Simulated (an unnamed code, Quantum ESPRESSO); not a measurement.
# SrO (P6_3/mmc): zone-centre phonons, part 3 of 3

Which modes does SrO (P6_3/mmc) have at the zone centre?

Quantum ESPRESSO 7.5; DFT LDA, scalar-relativistic, plane waves, JTH PAW pseudopotentials.

So far. Step 5 (Zone-centre response): The acoustic modes at Γ come out as far as 1.0 cm⁻¹ from zero, where they should vanish, a small numerical error; the Born charges miss their sum rule by 0.0031 e, which is good. Step 6 (Modes with the sum rule): The rule moves no optical mode by more than 0.1 cm⁻¹. The relaxed cell has a = 3.472, c = 6.078 Å (conventional setting).

## Step 8: Sum rules set otherwise (asr no)

Without the rule the raw error of the acoustic modes shows.

Contents of dynmat.in:

```
&INPUT
  fildyn = 'g.dyn'
  asr    = 'no'
  lperm  = .true.
/
```

On the command line:

```bash
> dynmat.x -in dynmat.in > dynmat.out
```

Numbers of over 12 decimals in the logs are rounded to 6 here.

The log of the run:

```text
[banner, memory and clock lines left out]
Program DYNMAT v.7.5

     Reading Dynamical Matrix from file g.dyn
     ...Force constants read
     ...epsilon and Z* read
     A direction for q was not specified:TO-LO splitting will be absent

     Polarizability (A^3 units)
     multiply by 0.499012 for Clausius-Mossotti correction
        14.799970    0.000000    0.000000
         0.000000   14.799970    0.000000
         0.000000    0.000000   16.023754

     IR activities are in (D/A)^2/amu units

# mode   [cm-1]    [THz]      IR
    1     -0.49   -0.0148    0.0000
    2     -0.49   -0.0148    0.0000
    3      0.96    0.0288    0.0000
    4    124.66    3.7371    0.0000
    5    124.66    3.7371    0.0000
    6    215.89    6.4721    0.0000
    7    215.89    6.4721    0.0000
    8    234.43    7.0279   23.3827
    9    245.99    7.3745    0.0000
   10    276.17    8.2793   17.1541
   11    276.17    8.2793   17.1541
   12    487.94   14.6281    0.0000

Electronic dielectric permittivity tensor (relative, adimensional)
         3.931087    0.000000    0.000000
         0.000000    3.931087    0.000000
         0.000000    0.000000    4.173453

 ... with zone-center polar mode contributions
        11.491353    0.000000    0.000000
         0.000000   11.491353    0.000000
         0.000000    0.000000   18.475226

6 [cm-1]
[end of the log left out, with the tail of the file of modes that dynmat.x writes under the same name]
```

Hardware: 1 thread of Arm Neoverse V2, shared host.

Zone-centre frequencies as printed; negative means imaginary. Modes:

| mode | frequency (cm⁻¹) |
| --- | --- |
| 1 | -0.49 |
| 2 | -0.49 |
| 3 | 0.96 |
| 4 | 124.7 |
| 5 | 124.7 |
| 6 | 215.9 |
| 7 | 215.9 |
| 8 | 234.4 |
| 9 | 246 |
| 10 | 276.2 |
| 11 | 276.2 |
| 12 | 487.9 |

Against the first rule no mode moves by more than 1.0 cm⁻¹.

## Step 9: The LO-TO splitting (1 0 0)

A longitudinal polar mode sets up a macroscopic field that stiffens it; the term hangs on the direction from which q goes to zero.

Contents of dynmat.in:

```
&INPUT
  fildyn = 'g.dyn'
  asr    = 'simple'
  q(1)   = 1.0
  q(2)   = 0.0
  q(3)   = 0.0
/
```

On the command line:

```bash
> dynmat.x -in dynmat.in > dynmat.out
```

The log of the run:

```text
[banner, memory and clock lines left out]
Program DYNMAT v.7.5

     Reading Dynamical Matrix from file g.dyn
     ...Force constants read
     ...epsilon and Z* read

     Polarizability (A^3 units)
     multiply by 0.499012 for Clausius-Mossotti correction
        14.799970    0.000000    0.000000
         0.000000   14.799970    0.000000
         0.000000    0.000000   16.023754

     IR activities are in (D/A)^2/amu units

# mode   [cm-1]    [THz]      IR
    1     -0.00   -0.0000    0.0000
    2      0.00    0.0000    0.0000
    3      0.00    0.0000    0.0000
    4    124.66    3.7371    0.0000
    5    124.66    3.7371    0.0000
    6    215.89    6.4723    0.0000
    7    215.89    6.4723    0.0000
    8    234.42    7.0278   23.3878
    9    245.99    7.3745    0.0000
   10    276.17    8.2793   17.1623
   11    472.25   14.1576   17.1623
   12    487.94   14.6280    0.0000

[end of the log left out, with the tail of the file of modes that dynmat.x writes under the same name]
```

Numbers from this step:

| Quantity | Value |
| --- | --- |
| highest mode moved by the LO-TO term | 472.2 cm⁻¹ |

Zone-centre frequencies as printed; negative means imaginary. Modes:

| mode | frequency (cm⁻¹) |
| --- | --- |
| 1 | 0 |
| 2 | 0 |
| 3 | 0 |
| 4 | 124.7 |
| 5 | 124.7 |
| 6 | 215.9 |
| 7 | 215.9 |
| 8 | 234.4 |
| 9 | 246 |
| 10 | 276.2 |
| 11 | 472.2 |
| 12 | 487.9 |

The field moves one mode, from 276 to 472 cm⁻¹; the others stay.

## Step 10: Modes along a direction of q (0 0 1)

Contents of dynmat.in:

```
&INPUT
  fildyn = 'g.dyn'
  asr    = 'simple'
  q(1)   = 0.0
  q(2)   = 0.0
  q(3)   = 1.0
/
```

On the command line:

```bash
> dynmat.x -in dynmat.in > dynmat.out
```

The log of the run:

```text
[banner, memory and clock lines left out]
Program DYNMAT v.7.5

     Reading Dynamical Matrix from file g.dyn
     ...Force constants read
     ...epsilon and Z* read

     Polarizability (A^3 units)
     multiply by 0.499012 for Clausius-Mossotti correction
        14.799970    0.000000    0.000000
         0.000000   14.799970    0.000000
         0.000000    0.000000   16.023754

     IR activities are in (D/A)^2/amu units

# mode   [cm-1]    [THz]      IR
    1     -0.00   -0.0000    0.0000
    2      0.00    0.0000    0.0000
    3      0.00    0.0000    0.0000
    4    124.66    3.7371    0.0000
    5    124.66    3.7371    0.0000
    6    215.89    6.4723    0.0000
    7    215.89    6.4723    0.0000
    8    245.99    7.3745    0.0000
    9    276.17    8.2793   17.1623
   10    276.17    8.2793   17.1623
   11    487.94   14.6280    0.0000
   12    493.28   14.7880   23.3878

[end of the log left out, with the tail of the file of modes that dynmat.x writes under the same name]
```

Read from the output:

| Property | Result |
| --- | --- |
| highest mode moved by the LO-TO term | 493.3 cm⁻¹ |

Zone-centre frequencies as printed; negative means imaginary. Modes:

| mode | frequency (cm⁻¹) |
| --- | --- |
| 1 | 0 |
| 2 | 0 |
| 3 | 0 |
| 4 | 124.7 |
| 5 | 124.7 |
| 6 | 215.9 |
| 7 | 215.9 |
| 8 | 246 |
| 9 | 276.2 |
| 10 | 276.2 |
| 11 | 487.9 |
| 12 | 493.3 |

The field moves one mode, from 234 to 493 cm⁻¹; the others stay.

## Step 11: The LO-TO splitting (1 1 1)

Contents of dynmat.in:

```
&INPUT
  fildyn = 'g.dyn'
  asr    = 'simple'
  q(1)   = 1.0
  q(2)   = 1.0
  q(3)   = 1.0
/
```

On the command line:

```bash
> dynmat.x -in dynmat.in > dynmat.out
```

The log of the run:

```text
[banners, grids, parts of the stress and lines that vanish by symmetry left out]
[banner, memory and clock lines left out]
Program DYNMAT v.7.5

     Reading Dynamical Matrix from file g.dyn
     ...Force constants read
     ...epsilon and Z* read

     Polarizability (A^3 units)
     multiply by 0.499012 for Clausius-Mossotti correction
        14.799970    0.000000    0.000000
         0.000000   14.799970    0.000000
         0.000000    0.000000   16.023754

     IR activities are in (D/A)^2/amu units

# mode   [cm-1]    [THz]      IR
    1     -0.00   -0.0000    0.0000
    2     -0.00   -0.0000    0.0000
[...]
11    479.03   14.3610   19.3057
   12    487.94   14.6280    0.0000

[end of the log left out, with the tail of the file of modes that dynmat.x writes under the same name]
```

This step gave:

| Item | Value |
| --- | --- |
| highest mode moved by the LO-TO term | 479.0 cm⁻¹ |

Zone-centre frequencies as printed; negative means imaginary. Modes:

| mode | frequency (cm⁻¹) |
| --- | --- |
| 1 | 0 |
| 2 | 0 |
| 3 | 0 |
| 4 | 124.7 |
| 5 | 124.7 |
| 6 | 215.9 |
| 7 | 215.9 |
| 8 | 246 |
| 9 | 250.9 |
| 10 | 276.2 |
| 11 | 479 |
| 12 | 487.9 |

The field moves 2 modes; the highest of them now lies at 479 cm⁻¹, where the highest that moved away lay at 276.

## Step 12: Cross-check with the unnamed code

The same cell goes through another code, with its own cutoff. The potentials differ. Its k mesh is centred on Γ.

This step: DFT LDA, scalar-relativistic, plane waves, PAW (unnamed code).

Contents of input.yaml:

```yaml
crystal:
  lattice:
    - [3.4720144113, 0.0, 0.0]
    - [-1.7360072084, 3.0068526809, 0.0]
    - [0.0, 0.0, 6.077827683]
  atoms:
    - { symbol: Sr, position: [0.3333333333, 0.6666666667, 0.25] }
    - { symbol: Sr, position: [0.6666666667, 0.3333333333, 0.75] }
    - { symbol: O, position: [0.0, 0.0, 0.0] }
    - { symbol: O, position: [0.0, 0.0, 0.5] }
kpoints:
  mp_grid: { grid: [6, 6, 4] }
hamiltonian:
  xc: lda
scf:
  occupations: { method: fixed }
output:
  eigenvalues: true
phonons:
  method: dfpt
  dielectric: true
  rigid_motions: translations
```

On the command line:

```bash
> dft run input.yaml --threads 4 --pin off --max-ram 8192MiB --backend cpu --events-out ev --progress --plain --runs-dir out
```

The log of the run:

```text
Engine: dft, aarch64-unknown-linux-gnu
Pseudopotentials: kind: paw
Pseudopotential: Sr, paw, valence charge 10, recommended cutoff 420 eV (normal), Sr.paw
Pseudopotential: O, paw, valence charge 6, recommended cutoff 420 eV (normal), O.paw
Functional definition: SPW92
  exchange = slater_x
  correlation = pw_c
Crystal: 4 atoms, lattice volume = 63.452 Å³
Basis set: ecut = 420 eV, 1275 PW (Γ), exchange–correlation on 48×48×96 points (8 copies of the dense FFT grid, shifted against one another)
Bands: 20, of which v1, the nominal top of the filled ones, is band 16 counted from 1 (15 counted from 0)
Symmetry: 24 space group operations
k-points: 47 of 144 (irreducible under 2 space group operations, time reversal used)
Non-local potential: Sr, projectors of the file, l = 0: 3, l = 1: 2, l = 2: 2
Non-local potential: O, projectors of the file, l = 0: 2, l = 1: 2, l = 2: 1
PAW form: soft (Blöchl's): semilocal exchange-correlation on the pseudo side does not see the compensation charge
PAW frozen core: Sr, regenerated for the run's functional, and the local potential with it (the file was generated under x = pbe(κ = 0.804, μ = 0.219515), c = pbe(β = 0.066725))
PAW frozen core: O, regenerated for the run's functional, and the local potential with it (the file was generated under x = pbe(κ = 0.804, μ = 0.219515), c = pbe(β = 0.066725))
PAW one-centre angular grid: Sr, 110 points (default); XC on 64 Gauss nodes
PAW one-centre angular grid: O, 110 points (default); XC on 64 Gauss nodes
Initial density: superposition of atomic densities (neutral atoms: chi_scale 0, normalization atom), corrected by the library's trained network
Initial wavefunctions: pseudopotential atomic-orbital guess
Functional: x = slater, c = lda
SCF iter   1: F=—  HF=-8005.383283 eV  |F-HF|=—  |Δ(HF+E_count)|=         —  Δρ=1.46e-2  dr2=1.33e-1  ethr=1.77e-3  ⟨swp⟩=6.1  Hψ=5136  notcnv=0  defer=47
preconditioner: auto → Resta (q_TF=auto, 2.434 Å⁻¹)  ε∞=3.9  [insulator: Δε(μ)=2.679 eV  Ē_g=14.545 eV  n_scr=22 (ndim 8)  ℏωp=24.7 eV  f_vac=0.001  ε∞_Penn≈3.9]
SCF iter   2: F=—  HF=-8005.357397 eV  |F-HF|=—  |Δ(HF+E_count)|=   2.59e-2  Δρ=6.59e-3  dr2=1.37e-2  ethr=4.15e-4  ⟨swp⟩=2.1  Hψ=1722  notcnv=0  defer=93
SCF iter   3: F=—  HF=-8005.354078 eV  |F-HF|=—  |Δ(HF+E_count)|=   3.32e-3  Δρ=2.09e-3  dr2=1.49e-3  ethr=4.29e-5  ⟨swp⟩=2.0  Hψ=1457  notcnv=0  defer=93
SCF iter   4: F=—  HF=-8005.353651 eV  |F-HF|=—  |Δ(HF+E_count)|=   4.28e-4  Δρ=2.83e-4  dr2=3.59e-5  ethr=4.66e-6  ⟨swp⟩=2.2  Hψ=1164  notcnv=0  defer=91
SCF iter   5: F=—  HF=-8005.353649 eV  |F-HF|=—  |Δ(HF+E_count)|=   1.52e-6  Δρ=6.02e-5  dr2=2.18e-6  ethr=1.12e-7  ⟨swp⟩=1.8  Hψ=1518  notcnv=0  defer=55
SCF iter   6: F=—  HF=-8005.353650 eV  |F-HF|=—  |Δ(HF+E_count)|=   8.32e-7  Δρ=9.04e-6  dr2=3.33e-8  ethr=6.81e-9  ⟨swp⟩=1.4  Hψ=1182  notcnv=0  defer=30
SCF iter   7: F=—  HF=-8005.353650 eV  |F-HF|=—  |Δ(HF+E_count)|=   1.23e-8  Δρ=1.92e-6  dr2=1.30e-9  ethr=1.04e-10  ⟨swp⟩=2.6  Hψ=1694  notcnv=0  defer=30
SCF iter   8: F=-8005.353650 eV  HF=-8005.353650 eV  |F-HF|=8.19e-12  |Δ(HF+E_count)|=  4.68e-10  Δρ=2.87e-7  dr2=4.46e-11  ethr=1.00e-12  ⟨swp⟩=10.9  Hψ=7151  notcnv=0
SCF 1 converged in 8 iterations: F = -8005.353650 eV  dr2 = 4.46e-11
  greatest PAW one-centre occupation: 0.987 electrons in one spin orbital (limit 2), on the Sr atom at site 1 (counted from 0), in its partial waves of l = 0
DFPT response loops at Γ: preconditioner auto → Resta (q_TF=auto, 2.434 Å⁻¹)  ε∞=4.5 (no band partly filled); β = 1.00, the filter's whole step (`scf.mixing.beta` (0.50) is not read by the response loops at its default; to damp them type it under 1.00, their step now; it binds the ground state too); Broyden in place of MSR1
── the response to a field inside a basis, on 6×6×4 k-points: an SCF that follows is theirs, and a resumed run solves both again ──
Bands: 17, of which v1, the nominal top of the filled ones, is band 16 counted from 1 (15 counted from 0)
k-points: 24 of 144 (irreducible under 8 space group operations)
Initial density: handed on by an earlier stage of this run
Initial wavefunctions: pseudopotential atomic-orbital guess (no wavefunctions were taken with the density)
Eigensolver: Dense (24 Hₖ)
SCF iter   1: F=—  HF=-8005.358188 eV  |F-HF|=—  |Δ(HF+E_count)|=         —  Δρ=6.07e-4  dr2=4.02e-5  ethr=1.00e-1
preconditioner: auto → Resta (q_TF=auto, 2.434 Å⁻¹)  ε∞=4.7  [insulator: Δε(μ)=3.333 eV  Ē_g=12.854 eV  n_scr=22 (ndim 8)  ℏωp=24.7 eV  f_vac=0.002  ε∞_Penn≈4.7]
SCF iter   2: F=—  HF=-8005.358177 eV  |F-HF|=—  |Δ(HF+E_count)|=   1.15e-5  Δρ=2.80e-4  dr2=1.67e-5  ethr=1.26e-7
SCF iter   3: F=—  HF=-8005.358174 eV  |F-HF|=—  |Δ(HF+E_count)|=   2.79e-6  Δρ=1.35e-4  dr2=1.77e-6  ethr=5.22e-8
SCF iter   4: F=-8005.358174 eV  HF=-8005.358174 eV  |F-HF|=6.92e-10  |Δ(HF+E_count)|=   4.78e-7  Δρ=3.19e-6  dr2=3.17e-9  ethr=5.52e-9
SCF 1 converged in 4 iterations: F = -8005.358174 eV  dr2 = 3.17e-9
  greatest PAW one-centre occupation: 0.987 electrons in one spin orbital (limit 2), on the Sr atom at site 0 (counted from 0), in its partial waves of l = 0
DFPT response loops at Γ: preconditioner auto → Resta (q_TF=auto, 2.434 Å⁻¹)  ε∞=4.2 (no band partly filled); β = 1.00, the filter's whole step (`scf.mixing.beta` (0.50) is not read by the response loops at its default; to damp them type it under 1.00, their step now; it binds the ground state too); Broyden in place of MSR1
SCF converged after 8 iterations
Free energy (F): -8005.353650 eV
Harris-Foulkes:  -8005.353650 eV  (|F-HF|=8.19e-12)
Internal energy: -8005.353650 eV  (E = F + TS)
E sigma→0 (E₀):  -8005.353650 eV
Fermi energy:    8.900294 eV
--- Per-component energies (eV) ---
  E_band       = -95.542604
  E_kinetic    = 847.188948
  E_local      = -1674.519177  (includes V_loc(G=0)·N_el)
  E_nonlocal   = 512.462445
  E_hartree    = 447.879484
  E_xc         = -493.279330
  E_vxc        = -516.766632  (∫ρ·V_xc dr)
  E_paw        = -5487.931495  (= ΣΔE_a)
  E_vpaw       = -159.672063  (= ΣTr[D̂ρ^β])
  E_aug_tail   = 0.004892  (compensation charges beyond the density's cutoff)
  E_ewald      = -2157.941531
  E_core_change = 0.782114  (= ΣΔE_core)
  E_smearing   = -0.000000  (= −TS)
  E_closure    = -0.000000  (closes the sum)
  Σ components = -8005.353650   (vs F -8005.353650, Δ=0.00e0)
--- Band table (eV; the first three rows and the last of 47) ---
  k-point 0: bands = [... 12 lower, 7.7617, 8.0042, 8.0042, 8.9003, 12.1677, 13.9291, 13.9981, 15.1888]
  k-point 1: bands = [... 12 lower, 7.7815, 7.9520, 7.9520, 8.2656, 12.7493, 13.9560, 14.2861, 15.5028]
  k-point 2: bands = [... 12 lower, 7.8499, 7.8499, 7.8499, 7.8499, 13.7224, 13.7224, 15.0406, 15.0406]
  k-point 46: bands = [... 12 lower, 7.3829, 7.6561, 8.0681, 8.2905, 12.7459, 14.2128, 15.5475, 16.5242]
--- Phonons (Γ-DFPT): 4 representative perturbations + reference, on 47 of 144 k-points (Σ response iterations 12) ---
  k mesh reduced under 2 symmetry operations, with k and −k counted as one. Each operation leaves every solved perturbation unchanged. A smaller set is not considered because the run solves the response to a homogeneous field
  ASR residual: 4.867e-4 → 0.000e0 eV/Å²; symmetrization residual: 6.698e-6 eV/Å²
  ASR residual per site (eV/Å²): 4.87e-4 4.87e-4 6.02e-5 6.02e-5
  Γ frequencies (cm⁻¹): 0.00 0.00 0.00 124.99 124.99 216.90 216.90 235.80 246.25 277.10 277.10 488.08
  ε∞ (high-frequency dielectric tensor):
        3.936805     0.000000     0.000000
        0.000000     3.936805     0.000000
        0.000000     0.000000     4.170738
  ε⁰ (static dielectric tensor: ions relaxed, cell fixed):
       11.458374     0.000000     0.000000
        0.000000    11.458374     0.000000
        0.000000     0.000000    18.302760
  ε⁰ − ε∞ (ionic part):
        7.521569     0.000000     0.000000
        0.000000     7.521569     0.000000
        0.000000     0.000000    14.132022
  softest optical mode at Γ: 124.99 cm⁻¹; the repairs (sum rule, projections) moved no ω² at Γ by more than (1.70 cm⁻¹)²
  Born effective charges Z* (e; rows j = field, columns β = displacement):
    site 0:
         2.24450    0.00000    0.00000
         0.00000    2.24450    0.00000
         0.00000   -0.00000    2.61805
    site 1:
         2.24450    0.00000    0.00000
         0.00000    2.24450    0.00000
         0.00000   -0.00000    2.61805
    site 2:
        -2.24450   -0.00000    0.00000
        -0.00000   -2.24450    0.00000
        -0.00000    0.00000   -2.61805
    site 3:
        -2.24450   -0.00000   -0.00000
        -0.00000   -2.24450   -0.00000
        -0.00000   -0.00000   -2.61805
  Z* charge neutrality: 3.995e-3 e pre-enforcement
  solved inside a basis spanned on kpoints, on 6×6×4 k-points, its susceptibility summed on 12×12×6: ε∞ is read to err by 1.2e-2, Z* by 1.7e-2 e (field_mesh: kpoints solves on kpoints); Z* is corrected for what the basis lacks
  optical modes at Γ without the LO–TO term, one row a degenerate level:
      ω (cm⁻¹)  modes    IR ((D/Å)²/amu)
        124.99      2             0.0000
        216.90      2             0.0000
        235.80      1            23.3772
        246.25      1             0.0000
        277.10      2            34.3640
        488.08      1             0.0000
  optical modes at Γ + LO–TO along q̂ = [1.0000, 0.0000, 0.0000]:
      ω (cm⁻¹)  modes    IR ((D/Å)²/amu)
        124.99      2             0.0000
        216.90      2             0.0000
        235.80      1            23.3772
        246.25      1             0.0000
        277.10      1            17.1820
        472.75      1            17.1820
        488.08      1             0.0000
  optical modes at Γ + LO–TO along q̂ = [0.0000, 1.0000, 0.0000]:
      ω (cm⁻¹)  modes    IR ((D/Å)²/amu)
        124.99      2             0.0000
        216.90      2             0.0000
        235.80      1            23.3772
        246.25      1             0.0000
        277.10      1            17.1820
        472.75      1            17.1820
        488.08      1             0.0000
  optical modes at Γ + LO–TO along q̂ = [0.0000, 0.0000, 1.0000]:
      ω (cm⁻¹)  modes    IR ((D/Å)²/amu)
        124.99      2             0.0000
        216.90      2             0.0000
        246.25      1             0.0000
        277.10      2            34.3640
        488.08      1             0.0000
        493.97      1            23.3772
```

Wall time 20 s (4 threads); peak memory 0.54 GiB; 76 s of CPU time.

Numbers from this step:

```yaml
gap_on_the_k_mesh: 2.938 eV
sum_rule_residual_before_enforcement: 4.87e-4 eV/Å²
miss_of_the_charge_sum_rule: 0.003995 e
estimated_error_of_the_dielectric_tensor: 0.01175
estimated_error_of_the_born_charges: 0.01729 e
highest_optical_zone_centre_mode_no_lo_to_term: 488.1 cm⁻¹
lowest_optical_zone_centre_mode: 125.0 cm⁻¹
mean_high_frequency_dielectric_constant: 4.015
mean_static_dielectric_constant: 13.74
highest_mode_moved_by_the_lo_to_term: 494.0 cm⁻¹
```

Transverse modes. Lines of the infrared spectrum (strongest = 100):

| position (cm⁻¹) | label | IR intensity ((D/Å)²/amu), degenerate modes summed, relative |
| --- | --- | --- |
| 125 | E2g | 0.0 |
| 217 | E2u | 0.0 |
| 236 | A2u | 68 |
| 246 | B1g | 0.0 |
| 277 | E1u | 100 |
| 488 | B2u | 0.0 |

## Step 13: Side by side: QE JTH and the unnamed code, PAW

Numbers from this step:

```yaml
root_mean_square_difference: 0.82 cm⁻¹
largest_difference: 1.38 cm⁻¹
```

Frequencies side by side, by row:

| q (reciprocal lattice) | mode | QE JTH (cm⁻¹) | unnamed code, PAW (cm⁻¹) |
| --- | --- | --- | --- |
| 0 0 0 | 1 | 0 | 0 |
| 0 0 0 | 2 | 0 | 0 |
| 0 0 0 | 3 | 0 | 0 |
| 0 0 0 | 4 | 124.7 | 125 |
| 0 0 0 | 5 | 124.7 | 125 |
| 0 0 0 | 6 | 215.9 | 216.9 |
| 0 0 0 | 7 | 215.9 | 216.9 |
| 0 0 0 | 8 | 234.4 | 235.8 |
| 0 0 0 | 9 | 246 | 246.2 |
| 0 0 0 | 10 | 276.2 | 277.1 |
| 0 0 0 | 11 | 276.2 | 277.1 |
| 0 0 0 | 12 | 487.9 | 488.1 |

The two runs side by side. Further quantities:

| quantity | QE JTH | unnamed code, PAW |
| --- | --- | --- |
| mean ε∞ | 4.012 | 4.015 |
| largest Born charge in size (e; the first before, the second after the charge sum rule) | 2.369 | 2.369 |

At the zone centre the largest difference (acoustic modes at Γ apart) is 0.3 % of the highest mode.

## Step 14: What came out

```json
{
  "space group after relaxation": "P6_3/mmc",
  "volume per atom": "15.9 Å³",
  "gap on the k-mesh": "2.94 eV",
  "highest optical zone-centre mode (no LO-TO term)": "487.9 cm⁻¹",
  "lowest optical zone-centre mode": "124.7 cm⁻¹",
  "highest mode moved by the LO-TO term": "493.3 cm⁻¹",
  "mean high-frequency dielectric constant": "4.01",
  "largest Born charge in size (third of the trace)": "2.37 e",
  "mean static dielectric constant": "13.8",
  "imaginary optical modes at the zone centre (no q mesh in this session)": "none",
  "largest difference from the unnamed code, PAW": "1.38 cm⁻¹"
}
```

In words: At the LDA level the optical modes of SrO (P6_3/mmc) at the zone centre (no LO-TO term) run from 125 to 488 cm⁻¹. Along the directions run, the highest mode that the macroscopic field moves lies at 493 cm⁻¹. Lattice motion raises the mean dielectric constant from 4.012 to 13.82. The Born charge of Sr is 2.369 e against a formal charge of +2, somewhat above it. Of the 9 optical modes, 2 are Raman active alone, 4 are silent and 3 are infrared active alone; inversion symmetry keeps the two sets apart. QE JTH and the unnamed code, PAW differ by 0.8 cm⁻¹ in the root mean square and by 1.4 cm⁻¹ at most, 0.3 % of the highest mode compared (acoustic modes at Γ left out); the two use different potentials, and the cell was not relaxed for the second set. These are harmonic frequencies at zero temperature: anharmonic shifts and linewidths and thermal expansion are left out. The structure comes from a database and need not be the phase that is stable at ambient conditions.

[Host names and launcher messages were left out of these logs when they were recorded.]

[Logs are printed without paths, hosts, clocks, repeated set-up lines and the standing remarks that a program may print on its own settings, such as how far it seeks lower states.]

[Hosts, paths, dates, database ids (printed as entryN), source tags and the programs' standing remarks are cut or masked in the printed files.]
